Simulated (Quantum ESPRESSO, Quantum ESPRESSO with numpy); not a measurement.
# GaN: Seebeck coefficient, 300 K against p-type doping, fitted and tested on a withheld row

System: GaN, 1 Ga and 1 N in the cell, space group Fm-3m. Cell as run: a = 2.957, b = 2.957, c = 2.957 Å, angles 60.0, 60.0, 60.0°, 2 atoms. From the study “GaN: band edges, effective masses and transport”.

Method: DFT LDA, scalar-relativistic, plane waves, PseudoDojo stringent norm-conserving pseudopotentials (Quantum ESPRESSO 7.5). Settings shared by all rows: cutoff 114 Ry, Gaussian occupations. Semilocal functionals usually give gaps that are too small, and light masses that are too light along with them. Spin–orbit coupling is left out, which can shift and split bands of the heavier elements.

Mean of the diagonal.

Computed values, one withheld:

| p-type doping (cm⁻³) | Seebeck coefficient, 300 K (μV/K) |
| --- | --- |
| 1.000e17 | ? |
| 1.000e18 | 722.6 |
| 3.000e18 | 628.0 |
| 1.000e19 | 524.5 |
| 3.000e19 | 430.6 |
| 1.000e20 | 329.4 |
| 3.000e20 | 241.5 |
| 1.000e21 | 156.7 |

**Question.** What Seebeck coefficient, 300 K should the row at p-type doping = 1.000e17 cm⁻³ hold? Fit a suitable law to the other rows.

**Law.** For a non-degenerate semiconductor the Seebeck coefficient moves by (k/e) ln 10 = 198 μV/K for each decade of carriers, a straight line in log10 n. Only rows with |S| over 200 μV/K (a picked bound, near the onset of degeneracy) and past any maximum of |S| are used. In symbols, S = c0 + c1 log10 n, with Seebeck coefficient, 300 K in μV/K.

**Fit.** Least squares on 6 rows: the means are 19.2385 for log10 n and 479.433 for the value; the sums about the means are Sxx = 4.34129 and Sxy = -845.621. So c1 = Sxy/Sxx = -194.786 and c0 = 479.433 − c1 × 19.2385 = 4226.82.

| p-type doping (cm⁻³) | log10 n | computed | fit | computed − fit |
| --- | --- | --- | --- | --- |
| 1.000e18 | 18 | 722.6 | 720.67 | 1.93 |
| 3.000e18 | 18.477 | 628.0 | 627.76 | 0.24 |
| 1.000e19 | 19 | 524.5 | 525.89 | -1.39 |
| 3.000e19 | 19.477 | 430.6 | 432.97 | -2.37 |
| 1.000e20 | 20 | 329.4 | 331.10 | -1.70 |
| 3.000e20 | 20.477 | 241.5 | 238.19 | 3.31 |

The slope is -195 μV/K a decade, 98 % of the non-degenerate 198.

**Prediction.** At p-type doping = 1.000e17 cm⁻³, log10 n = 17, so the law predicts 915.46 μV/K. The computed value is 920.9 μV/K, 5.44 above the prediction (0.6 % of it). The row lies beyond the fitted rows, so this is an extrapolation. The miss is 2.7 times the rms residual of the fit, 2.05.

Wall times in the study that this comes from, which may hold more runs than are used here (Quantum ESPRESSO's pw.x, LDA, GaN, 2 atoms, cutoff 114 Ry), all on 4 MPI ranks of Arm Neoverse V1, shared host:

| run | k-mesh | dense mesh | runs | wall time |
| --- | --- | --- | --- | --- |
| SCF | 8×8×8 | – | 1 | 5.9 s |
| cell relaxation | 12×12×12 | – | 1 | 68 s |
| SCF | 12×12×12 | – | 1 | 17 s |
| states at fixed density | 22×22×22 | 22×22×22 | 1 | 32 s |
| bands at fixed density | – | – | 4 | 2.3 to 11 s each |

Each time is that of one step. Some steps read the files of earlier runs, which need not all be listed here.

[Hosts, paths, dates, database ids (printed as entryN), source tags and the programs' standing remarks are cut or masked in the printed files.]
